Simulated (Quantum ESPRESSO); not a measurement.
# SrCl2 (Fm-3m): phonons by level of theory, part 3 of 5

Wanted: the same phonon run on SrCl2 (Fm-3m) at several levels.

Quantum ESPRESSO 7.5; DFT LDA, scalar-relativistic, plane waves, PseudoDojo norm-conserving pseudopotentials.

So far, mean static dielectric tensor (ions relaxed, fixed cell): step 6 (modes with the sum rule) 7.23.

### Step 8. Relaxation, PBE, PseudoDojo NC

Each level has its own equilibrium cell, and frequencies belong to that cell.

The potential files change with the level, under the same file names as before.

This step: DFT PBE, scalar-relativistic, plane waves, PseudoDojo norm-conserving pseudopotentials (Quantum ESPRESSO 7.5).

relax.in

```
 &control
    calculation='vc-relax',
    prefix='x',
    outdir='./tmp',
    pseudo_dir='./pseudo',
    tprnfor=.true.,
    tstress=.true.,
    forc_conv_thr=2.0d-05,
    etot_conv_thr=1.0d-07,
    nstep=40,
 /
 &system
    ibrav=0,
    nat=3,
    ntyp=2,
    ecutwfc=82,
    occupations='fixed',
    nbnd=14,
 /
 &electrons
    conv_thr=1.0d-11,
    mixing_beta=0.7,
    electron_maxstep=100,
 /
 &ions
 /
 &cell
    press_conv_thr=0.2,
 /
ATOMIC_SPECIES
 Sr     87.6200  Sr.upf
 Cl     35.4500  Cl.upf
CELL_PARAMETERS angstrom
     0.000000000    3.399443862    3.399443862
     3.399443862    0.000000000    3.399443862
     3.399443862    3.399443862    0.000000000
ATOMIC_POSITIONS crystal
 Sr     0.000000000   0.000000000   0.000000000
 Cl     0.250000000   0.250000000   0.250000000
 Cl     0.750000000   0.750000000   0.750000000
K_POINTS automatic
 6 6 6 0 0 0
```

Started as:

```sh
$ OMP_NUM_THREADS=1 mpirun -n 4 pw.x -nk 4 -in relax.in > relax.out
```

The program printed:

```text
[banners, grids, parts of the stress and lines that vanish by symmetry left out]
[banner, memory and clock lines left out]
Program PWSCF v.7.5

[...]
kinetic-energy cutoff     =      82.0000  Ry
     charge density cutoff     =     328.0000  Ry
     scf convergence threshold =      1.0E-11
[...]
energy convergence thresh.=      1.0E-07
     force convergence thresh. =      2.0E-05
     press convergence thresh. =      2.0E-01
     Exchange-correlation= PBE
                           (   1   4   3   4   0   0   0)
[...]
48 Sym. Ops., with inversion, found
[...]
number of k points=    16
[...]
End of self-consistent calculation
[...]
highest occupied, lowest unoccupied level (ev):     3.9178    9.3821
!    total energy              =    -134.60641552 Ry
[...]
convergence has been achieved in  10 iterations
[...]
press convergence thresh. =      2.0E-01
     Exchange-correlation= PBE
                           (   1   4   3   4   0   0   0)
[...]
48 Sym. Ops., with inversion, found
[...]
number of k points=    16
[...]
c_bands:  1 eigenvalues not converged
     c_bands:  2 eigenvalues not converged
     c_bands:  1 eigenvalues not converged
[...]
End of self-consistent calculation
[...]
highest occupied, lowest unoccupied level (ev):     2.8917    8.1301
!    total energy              =    -134.61443071 Ry
[...]
convergence has been achieved in  11 iterations
[...]
atom    1 type  1   force =    -0.00000000    0.00000000    0.00000000
     atom    2 type  2   force =     0.00000000    0.00000000    0.00000000
     atom    3 type  2   force =     0.00000000    0.00000000   -0.00000000
     Total force =     0.000000     Total SCF correction =     0.000000
[...]
total   stress  (Ry/bohr**3)                   (kbar)     P=       -0.01
[...]
XML data file, charge density, pseudopotentials, collected wavefunctions
```

Elapsed: 2.2 min, on 4 MPI ranks of Intel Xeon at 2.50GHz (Skylake/Cascade Lake), shared host; 8.8 min of CPU time.

Relaxation path:

```
step  energy less that of the first step (eV)  largest force (eV/Å)  pressure (GPa)  volume (Å³)
   1                                   0.0000                0.0000            4.44        78.57
   2                                  -0.0432                0.0000            3.31        80.36
   3                                  -0.0775                0.0000            2.19        82.37
   4                                  -0.1049                0.0000            0.73        85.43
   5                                  -0.1089                0.0000            0.07        87.05
   6                                  -0.1089                0.0000            0.00        87.21
   7                                  -0.1089                0.0000            0.00        87.21
   8                                  -0.1091                0.0000            0.00        87.21
```

| conventional cell, symmetrised | before | after | change |
| --- | --- | --- | --- |
| a (Å) | 6.799 | 7.040 | +3.5 % |
| b (Å) | 6.799 | 7.040 | +3.5 % |
| c (Å) | 6.799 | 7.040 | +3.5 % |
| volume (Å³/atom) | 26.19 | 29.07 | +11.0 % |

The relaxed structure:

```
Sr Cl
1.0
     0.00000    3.51981    3.51981
     3.51981    0.00000    3.51981
     3.51981    3.51981    0.00000
Sr Cl
1 2
Cartesian
  0.0000 0.0000 0.0000
  1.7599 1.7599 1.7599
  5.2797 5.2797 5.2797
```

This step gave:

```
volume per atom   : 29.07 Å³
pressure          : -0.001 GPa
gap on the k-mesh : 5.238 eV
```

The volume changes by +11.0 % from the cell with which this run began.

### Step 9. Ground state, PBE, PseudoDojo NC

scf.in

```
 &control
    calculation='scf',
    prefix='x',
    outdir='./tmp',
    pseudo_dir='./pseudo',
    tprnfor=.true.,
    tstress=.true.,
 /
 &system
    ibrav=0,
    nat=3,
    ntyp=2,
    ecutwfc=68.0,
    occupations='fixed',
    nbnd=14,
 /
 &electrons
    conv_thr=1.0d-12,
    mixing_beta=0.7,
    electron_maxstep=100,
 /
ATOMIC_SPECIES
 Sr     87.6200  Sr.upf
 Cl     35.4500  Cl.upf
CELL_PARAMETERS angstrom
     0.000000000    3.519811289    3.519811289
     3.519811289    0.000000000    3.519811289
     3.519811289    3.519811289    0.000000000
ATOMIC_POSITIONS crystal
 Sr     0.000000000   0.000000000   0.000000000
 Cl     0.250000000   0.250000000   0.250000000
 Cl     0.750000000   0.750000000   0.750000000
K_POINTS automatic
 6 6 6 0 0 0
```

Started as:

```sh
$ OMP_NUM_THREADS=1 mpirun -n 4 pw.x -nk 4 -in scf.in > scf.out
```

The program printed:

```text
[banners, grids, parts of the stress and lines that vanish by symmetry left out]
[banner, memory and clock lines left out]
Program PWSCF v.7.5

[...]
kinetic-energy cutoff     =      68.0000  Ry
     charge density cutoff     =     272.0000  Ry
     scf convergence threshold =      1.0E-12
[...]
Exchange-correlation= PBE
                           (   1   4   3   4   0   0   0)
[...]
48 Sym. Ops., with inversion, found
[...]
number of k points=    16
[...]
End of self-consistent calculation
[...]
highest occupied, lowest unoccupied level (ev):     2.8917    8.1301
!    total energy              =    -134.61440788 Ry
[...]
convergence has been achieved in  10 iterations
[...]
atom    1 type  1   force =    -0.00000000    0.00000000    0.00000000
     atom    2 type  2   force =    -0.00000000   -0.00000000    0.00000000
     atom    3 type  2   force =     0.00000000    0.00000000   -0.00000000
     Total force =     0.000000     Total SCF correction =     0.000000
[...]
total   stress  (Ry/bohr**3)                   (kbar)     P=       -0.02
[...]
XML data file, charge density, pseudopotentials, collected wavefunctions
```

Elapsed: 20 s, on 4 MPI ranks; 77 s of CPU time.

Read from the output:

```yaml
pressure: -0.002 GPa
```

### Step 10. Zone-centre response, PBE, PseudoDojo NC

It starts from a fresh copy of the ground state of step 9.

ph.in

```
phonons
 &inputph
    prefix='x',
    outdir='./tmp',
    fildyn='g.dyn',
    tr2_ph=1.0d-18,
    epsil=.true.,
 /
0.000000000000 0.000000000000 0.000000000000
```

Started as:

```sh
$ OMP_NUM_THREADS=1 mpirun -n 4 ph.x -nk 4 -in ph.in > ph.out
```

The program printed:

```text
[banners, grids, parts of the stress and lines that vanish by symmetry left out]
[banner, memory and clock lines left out]
Program PHONON v.7.5

[...]
Exchange-correlation= PBE
                           (   1   4   3   4   0   0   0)
[...]
kinetic-energy cut-off    =      68.0000  Ry
     charge density cut-off    =     272.0000  Ry
     convergence threshold     =      1.0E-18
[...]
Exchange-correlation= PBE
                           (   1   4   3   4   0   0   0)
[...]
q = (   0.0000000   0.0000000   0.0000000 )
     49 Sym.Ops. (with q -> -q+G )
     G cutoff =  609.6431  (  44543 G-vectors)     FFT grid: ( 50, 50, 50)
     number of k points=    16
[...]
Mode symmetry, O_h (m-3m)  point group:
[...]
Dielectric constant
[...]
End of electric fields calculation
          Dielectric constant in cartesian axis
          (       2.880292165      -0.000000000       0.000000000 )
[...]
Effective charges Sum: Mean:       -0.00153
[...]
Effective charges (d Force / dE) in cartesian axis with asr applied:
           atom    1  Sr    Mean Z*:        2.49753
[...]
atom    2  Cl    Mean Z*:       -1.24877
[...]
atom    3  Cl    Mean Z*:       -1.24877
[...]
q = (    0.000000000   0.000000000   0.000000000 )
[...]
freq (    1) =      -0.061200 [THz] =      -2.041398 [cm-1]
     freq (    2) =      -0.061200 [THz] =      -2.041398 [cm-1]
     freq (    3) =      -0.061200 [THz] =      -2.041398 [cm-1]
     freq (    4) =       3.773146 [THz] =     125.858596 [cm-1]
     freq (    5) =       3.773146 [THz] =     125.858596 [cm-1]
     freq (    6) =       3.773146 [THz] =     125.858596 [cm-1]
     freq (    7) =       5.127191 [THz] =     171.024672 [cm-1]
     freq (    8) =       5.127191 [THz] =     171.024672 [cm-1]
     freq (    9) =       5.127191 [THz] =     171.024672 [cm-1]
[...]
Mode symmetry, O_h (m-3m)  point group:
     freq (   1-   3) =         -2.0  [cm-1]   --> T_1u G_15  G_4- I
     freq (   4-   6) =        125.9  [cm-1]   --> T_1u G_15  G_4- I
     freq (   7-   9) =        171.0  [cm-1]   --> T_2g G_25' G_5+ R
```

The job ended after 7 min (4 MPI ranks).

Numbers from this step:

| Property | Result |
| --- | --- |
| miss of the charge sum rule | 0.001540 e |
| largest acoustic frequency at the zone centre before the sum rule | -2.04 cm⁻¹ |
| highest optical zone-centre mode (no LO-TO term) | 171.0 cm⁻¹ |
| lowest optical zone-centre mode | 125.9 cm⁻¹ |
| mean high-frequency dielectric constant | 2.880 |
| largest Born charge in size (third of the trace) | 2.497 e |

Born charge (rows field, columns displacement), before the sum rule (e), principal values of the symmetric part by kind of site:

```
atom  atoms with these values    low  middle   high   mean
 Sr1                        1   2.50    2.50   2.50   2.50
 Cl2                        2  -1.25   -1.25  -1.25  -1.25
```

In full for Sr1:

```
2.50 0.00 0.00
0.00 2.50 0.00
0.00 0.00 2.50
```

The acoustic modes at Γ come out as far as 2.0 cm⁻¹ from zero, where they should vanish, a small numerical error; the Born charges miss their sum rule by 0.0015 e, which is good.

### Step 11. Modes with the sum rule, PBE, PseudoDojo NC

dynmat.in

```
 &input
    fildyn='g.dyn',
    asr='simple',
    fileig='dynmat.eig',
    lperm=.true.,
 /
```

Started as:

```sh
$ dynmat.x -in dynmat.in > dynmat.out
```

The program printed:

```text
[banners, grids, parts of the stress and lines that vanish by symmetry left out]
[banner, memory and clock lines left out]
Program DYNMAT v.7.5

     Reading Dynamical Matrix from file g.dyn
     ...Force constants read
     ...epsilon and Z* read
     A direction for q was not specified:TO-LO splitting will be absent

     Polarizability (A^3 units)
     multiply by 0.614717 for Clausius-Mossotti correction
        13.049793   -0.000000    0.000000
        -0.000000   13.049793    0.000000
[...]
IR activities are in (D/A)^2/amu units

# mode   [cm-1]    [THz]      IR
    1      0.00    0.0000    0.0000
    2      0.00    0.0000    0.0000
[...]
8    171.04    5.1277    0.0000
    9    171.04    5.1277    0.0000

Electronic dielectric permittivity tensor (relative, adimensional)
[...]
... with zone-center polar mode contributions
[...]
0.000000    8.547918   -0.000000
         0.000000   -0.000000    8.547918

[end of the log left out, with the tail of the file of modes that dynmat.x writes under the same name]
```

Elapsed: 0.73 s, on 1 thread.

Numbers from this step:

* mean static dielectric constant: 8.548

Unit eigenvectors of the mass-weighted matrix after the sum rule; no LO-TO term. Modes at Γ, with each element's share of the kinetic energy:

```csv
mode,frequency (cm⁻¹),symmetry,Sr %,Cl %
1,0.0,acoustic,55,45
2,0.0,acoustic,55,45
3,0.0,acoustic,55,45
4,125.9,T1u,45,55
5,125.9,T1u,45,55
6,125.9,T1u,45,55
7,171.0,T2g,0,100
8,171.0,T2g,0,100
9,171.0,T2g,0,100
```

Displacements in mode 6 (125.9 cm⁻¹), the largest set to 1:
```
Sr1 -0.29  0.25  0.81
Cl2  0.36 -0.31 -1.00
Cl3  0.36 -0.31 -1.00
```

Displacements in mode 9 (171.0 cm⁻¹), the largest set to 1:
```
Sr1  0.00  0.00  0.00
Cl2  0.33  1.00  0.03
Cl3 -0.33 -1.00 -0.03
```

With PBE and PseudoDojo NC the highest optical mode lies at 171 cm⁻¹, -10.7 % from the first level, in a cell 11.0 % larger.

### Step 12. A frozen mode, PBE, PseudoDojo NC

The atoms are moved along one mode, by 0.015 Å at most in any Cartesian component, and the restoring forces give its frequency without the response code: a check of the response kernel of this functional.

frozen.in

```
 &control
    calculation='scf',
    prefix='x',
    outdir='./tmp',
    pseudo_dir='./pseudo',
    tprnfor=.true.,
 /
 &system
    ibrav=0,
    nat=3,
    ntyp=2,
    ecutwfc=68.0,
    occupations='fixed',
    nbnd=14,
 /
 &electrons
    conv_thr=1.0d-11,
    mixing_beta=0.7,
    electron_maxstep=100,
 /
ATOMIC_SPECIES
 Sr     87.6200  Sr.upf
 Cl     35.4500  Cl.upf
CELL_PARAMETERS angstrom
     0.000000000    3.519811289    3.519811289
     3.519811289    0.000000000    3.519811289
     3.519811289    3.519811289    0.000000000
ATOMIC_POSITIONS crystal
 Sr     0.000000000   0.000000000   0.000000000
 Cl     0.251496185   0.248619832   0.252765407
 Cl     0.748503815   0.751380168   0.747234593
K_POINTS automatic
 6 6 6 0 0 0
```

Started as:

```sh
$ OMP_NUM_THREADS=1 mpirun -n 4 pw.x -nk 4 -in frozen.in > frozen.out
```

The program printed:

```text
[banner, memory and clock lines left out]
Program PWSCF v.7.5

     Message from routine setup:
     using ibrav=0 with symmetry is DISCOURAGED, use correct ibrav instead

     G-vector sticks info

     bravais-lattice index     =            0
     lattice parameter (alat)  =       9.4066  a.u.
     unit-cell volume          =     588.5519 (a.u.)^3
     number of atoms/cell      =            3
     number of atomic types    =            2
     number of electrons       =        24.00
     number of Kohn-Sham states=           14
     kinetic-energy cutoff     =      68.0000  Ry
     charge density cutoff     =     272.0000  Ry
     scf convergence threshold =      1.0E-11
     mixing beta               =       0.7000
     number of iterations used =            8  plain     mixing
     Exchange-correlation= PBE
                           (   1   4   3   4   0   0   0)

     celldm(1)=   9.406612  celldm(2)=   0.000000  celldm(3)=   0.000000
     celldm(4)=   0.000000  celldm(5)=   0.000000  celldm(6)=   0.000000

     crystal axes: (cart. coord. in units of alat)
               a(1) = (   0.000000   0.707107   0.707107 )
               a(2) = (   0.707107   0.000000   0.707107 )
               a(3) = (   0.707107   0.707107   0.000000 )

     reciprocal axes: (cart. coord. in units 2 pi/alat)
               b(1) = ( -0.707107  0.707107  0.707107 )
               b(2) = (  0.707107 -0.707107  0.707107 )
               b(3) = (  0.707107  0.707107 -0.707107 )

     PseudoPot. # 1 for Sr read from file:
     ./pseudo/Sr.upf
     Pseudo is Norm-conserving + core correction, Zval = 10.0
     Using radial grid of 1834 points,  6 beta functions with:
                l(1) =   0
                l(2) =   0
                l(3) =   1
                l(4) =   1
                l(5) =   2
                l(6) =   2

     PseudoPot. # 2 for Cl read from file:
     ./pseudo/Cl.upf
     Pseudo is Norm-conserving + core correction, Zval =  7.0
     Using radial grid of 1028 points,  6 beta functions with:
                l(1) =   0
                l(2) =   0
                l(3) =   1
                l(4) =   1
                l(5) =   2
                l(6) =   2

     atomic species   valence    mass     pseudopotential
     Sr               10.00    87.62000     Sr( 1.00)
     Cl                7.00    35.45000     Cl( 1.00)

      2 Sym. Ops., with inversion, found

   Cartesian axes

     site n.     atom                  positions (alat units)
         1        Sr     tau(   1) = (   0.0000000   0.0000000   0.0000000  )
         2        Cl     tau(   2) = (   0.3545329   0.3565668   0.3536354  )
         3        Cl     tau(   3) = (   1.0596807   1.0576468   1.0605781  )

     number of k points=   112

     Number of k-points >= 100: set verbosity='high' to print them.

     Dense  grid:    44543 G-vectors     FFT dimensions: (  50,  50,  50)

     Initial potential from superposition of free atoms

     starting charge      23.9916, renormalised to      24.0000
     Starting wfcs are   13 randomized atomic wfcs +    1 random wfcs

     per-process dynamical memory:    67.7 Mb

     Self-consistent Calculation

     iteration #  1     ecut=    68.00 Ry     beta= 0.70
     Davidson diagonalization with overlap
     ethr =  1.00E-02,  avg # of iterations =  6.7

     Threshold (ethr) on eigenvalues was too large:
     Diagonalizing with lowered threshold

     Davidson diagonalization with overlap
     ethr =  4.20E-04,  avg # of iterations =  5.7

     total energy              =    -134.58506799 Ry
     estimated scf accuracy    <       0.09038007 Ry

     iteration #  2     ecut=    68.00 Ry     beta= 0.70
     Davidson diagonalization with overlap
     ethr =  3.77E-04,  avg # of iterations =  3.3

     total energy              =    -134.61051353 Ry
     estimated scf accuracy    <       0.01877573 Ry

     iteration #  3     ecut=    68.00 Ry     beta= 0.70
     Davidson diagonalization with overlap
     ethr =  7.82E-05,  avg # of iterations =  3.1

     total energy              =    -134.61418985 Ry
     estimated scf accuracy    <       0.00049456 Ry

     iteration #  4     ecut=    68.00 Ry     beta= 0.70
     Davidson diagonalization with overlap
     c_bands:  1 eigenvalues not converged
     c_bands:  1 eigenvalues not converged
     c_bands:  1 eigenvalues not converged
     c_bands:  1 eigenvalues not converged
     c_bands:  1 eigenvalues not converged
     c_bands:  1 eigenvalues not converged
     ethr =  2.06E-06,  avg # of iterations = 13.4

     total energy              =    -134.61432016 Ry
     estimated scf accuracy    <       0.00010980 Ry

     iteration #  5     ecut=    68.00 Ry     beta= 0.70
     Davidson diagonalization with overlap
     c_bands:  2 eigenvalues not converged
     ethr =  4.57E-07,  avg # of iterations =  3.6

     total energy              =    -134.61433549 Ry
     estimated scf accuracy    <       0.00000403 Ry

     iteration #  6     ecut=    68.00 Ry     beta= 0.70
     Davidson diagonalization with overlap
     c_bands:  1 eigenvalues not converged
     ethr =  1.68E-08,  avg # of iterations =  4.7

     total energy              =    -134.61433796 Ry
     estimated scf accuracy    <       0.00000110 Ry

     iteration #  7     ecut=    68.00 Ry     beta= 0.70
     Davidson diagonalization with overlap
     ethr =  4.59E-09,  avg # of iterations =  2.0

     total energy              =    -134.61433809 Ry
     estimated scf accuracy    <       0.00000006 Ry

     iteration #  8     ecut=    68.00 Ry     beta= 0.70
     Davidson diagonalization with overlap
     ethr =  2.49E-10,  avg # of iterations =  3.9

     total energy              =    -134.61433811 Ry
     estimated scf accuracy    <          3.4E-11 Ry

     iteration #  9     ecut=    68.00 Ry     beta= 0.70
     Davidson diagonalization with overlap
     ethr =  1.41E-13,  avg # of iterations =  7.1

     total energy              =    -134.61433811 Ry
     estimated scf accuracy    <          1.5E-10 Ry

     iteration # 10     ecut=    68.00 Ry     beta= 0.70
     Davidson diagonalization with overlap
     ethr =  1.41E-13,  avg # of iterations =  3.1

     End of self-consistent calculation

     Number of k-points >= 100: set verbosity='high' to print the bands.

     highest occupied, lowest unoccupied level (ev):     2.8926    8.1296

!    total energy              =    -134.61433811 Ry
     estimated scf accuracy    <          3.5E-12 Ry

     The total energy is the sum of the following terms:
     one-electron contribution =     -30.40766840 Ry
     hartree contribution      =      23.76548043 Ry
     xc contribution           =     -34.82668238 Ry
     ewald contribution        =     -93.14546776 Ry

     convergence has been achieved in  10 iterations

     Forces acting on atoms (cartesian axes, Ry/au):

     atom    1 type  1   force =     0.00000000    0.00000000    0.00000000
     atom    2 type  2   force =    -0.00072157   -0.00222593   -0.00004262
     atom    3 type  2   force =     0.00072157    0.00222593    0.00004262

     Total force =     0.003310     Total SCF correction =     0.000000

     XML data file, charge density, pseudopotentials, collected wavefunctions
```

Wall time 1.8 min (4 MPI ranks).

This step gave:

* gap on the k-mesh: 5.237 eV
* frequency from the forces: 171 cm⁻¹
* frequency from linear response: 171 cm⁻¹

The forces give 171.0 cm⁻¹ against 171.0 cm⁻¹ from linear response after the sum rule.

(Part 3 of 5 ends here.)

[Host names and launcher messages were left out of these logs when they were recorded.]

[Logs are printed without paths, hosts, clocks, repeated set-up lines and the standing remarks that a program may print on its own settings, such as how far it seeks lower states.]

[Hosts, paths, dates, database ids (printed as entryN), source tags and the programs' standing remarks are cut or masked in the printed files.]
